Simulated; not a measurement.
**I-4 (COD entry) Al2CdS4, size series (56 atoms): cost and accuracy of settings**

The cell holds 56 atoms: 16 Al, 8 Cd and 32 S. Its edges and angles: a = 11.128 Å, b = 11.128 Å, c = 10.320 Å, α = 90.0°, β = 90.0°, γ = 90.0°. It derives from Al2CdS4 (I-4, COD entry), repeated 2×2×1. I-4 (COD entry) Al2CdS4 (cell 5.564, 5.564, 10.32, 90, 90, 90), 2 x 2 x 1 conventional cells; every coordinate displaced by a Gaussian of 0.08 A.

```yaml
method: Kohn-Sham DFT, PBE, PAW (set soft_2), plane waves (and 4 further levels or steps)
program: unnamed code
settings_of_one_run: cutoff 420 eV, 1×1×1 k-mesh, Fermi-Dirac occupations, smearing width 0.05 eV
cost: 7 runs, 2.8 min in all on 4 threads of Arm Neoverse V2, shared host (the runs of this entry)
notes: One k-point samples the zone, so gaps and level spacings can miss the band edges. At 56 atoms the run with support functions low takes roughly 7.3 times the time of plane waves (whose run also made extra analyses, so the like-for-like ratio is larger), in 10 SCF cycles against 7.
free_energy_per_atom: -1849.0470 eV/atom
density: 3.063 g/cm³
pressure: 0.8869 GPa
r_m_s_force_component: 1.165 eV/Å
spacing_of_highest_filled_and_lowest_empty_level: 2.131 eV
wall_time_of_the_7_dft_runs: 2.8 min
```

Tightening the reference moves its forces by 0.0054 % with a cutoff of 500 eV, within the tolerance. No finished run tests a denser k-mesh on its own, so convergence there is open. Of the other numerical variants, support functions low (0.023 %) stays within 1 % of the reference; cutoff 250 eV (1.7 %) lies over 1 %. Among the changes of functional, dispersion, potentials or spin set against this reference, functional r2SCAN (500 eV) moves the forces most, by 82 meV/Å r.m.s. (7.1 %).

[Logs are printed without paths, hosts, clocks, repeated set-up lines and the standing remarks that a program may print on its own settings, such as how far it seeks lower states.]

[Hosts, paths, dates, database ids (printed as entryN), source tags and the programs' standing remarks are cut or masked in the printed files.]
